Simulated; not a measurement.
## Sc3InB (Pm-3m): heat capacity C_V against temperature, fitted and tested on a withheld row

System: Sc3InB (Pm-3m), 3 Sc, 1 In and 1 B in the cell. Cell as run: a = 4.636, b = 4.636, c = 4.636 Å, angles 90.0, 90.0, 90.0°, 5 atoms. From the study “Sc3InB (Pm-3m): from the cell to its phonons”.

Method: DFT PBEsol, scalar-relativistic, plane waves, PAW; PAW set soft_1. Settings shared by all rows: cutoff 420 eV, 8×8×8 k-mesh, 4×4×4 q-mesh, Methfessel-Paxton occupations, smearing width 0.2 eV, PAW set soft 1. The phonon runs are without spin polarisation, although the cell has an odd electron count. These are harmonic frequencies at zero temperature: anharmonic shifts, linewidths and thermal expansion are left out.

Harmonic thermodynamic functions per atom, from the density of states. Interpolated from a 4×4×4 q mesh.

Results; the value marked ? is withheld:

| temperature (K) | heat capacity C_V (J/mol-atom/K) |
| --- | --- |
| 0 | 0.00 |
| 50 | 6.92 |
| 100 | 13.97 |
| 200 | 19.89 |
| 300 | 22.23 |
| 400 | 23.29 |
| 500 | 23.85 |
| 600 | 24.16 |
| 700 | 24.36 |
| 800 | 24.50 |
| 900 | 24.59 |
| 1000 | ? |

Fit the rows given and predict the heat capacity C_V at temperature = 1000 K.

**Law.** At high temperature the harmonic heat capacity approaches 3R as C_V = 3R (1 − Θ²/20T² + b/T⁴), a parabola in 1/T², with Θ the second-moment Debye temperature. Only rows above 0.85 × 3R are used. In symbols, C_V = c0 + c1 w + c2 w², w = 10⁴/T², with heat capacity C_V in J/mol-atom/K.

**Fit.** Least squares on 7 rows gives c0 = 24.9392, c1 = -28.9944 and c2 = 41.5315.

```
temperature (K)         w  computed     fit  computed − fit
            300   0.11111     22.23  22.230           0.000
            400    0.0625     23.29  23.289           0.001
            500      0.04     23.85  23.846           0.004
            600  0.027778     24.16  24.166          -0.006
            700  0.020408     24.36  24.365          -0.005
            800  0.015625     24.50  24.496           0.004
            900  0.012346     24.59  24.588           0.002
```

The intercept, 24.94, stands against 3R = 24.94 J/(mol K). From the linear term, Θ = √(−20 × 10⁴ c1 / c0) = 482 K.

**Prediction.** At temperature = 1000 K, w = 0.01, so the law predicts 24.653 J/mol-atom/K. The computed value is 24.65 J/mol-atom/K, within one unit of its last digit of the prediction. The row lies beyond the fitted rows, so this is an extrapolation. The miss is of the size of the rounding of the printed values.

Run time: 17 min on 4 threads of Arm Neoverse V2, shared host (DFPT phonons, PBEsol, Sc3InB, 5 atoms, k-mesh 8×8×8, cutoff 420 eV, q-mesh 4×4×4).

[Logs are printed without paths, hosts, clocks, repeated set-up lines and the standing remarks that a program may print on its own settings, such as how far it seeks lower states.]

[Hosts, paths, dates, database ids (printed as entryN), source tags and the programs' standing remarks are cut or masked in the printed files.]
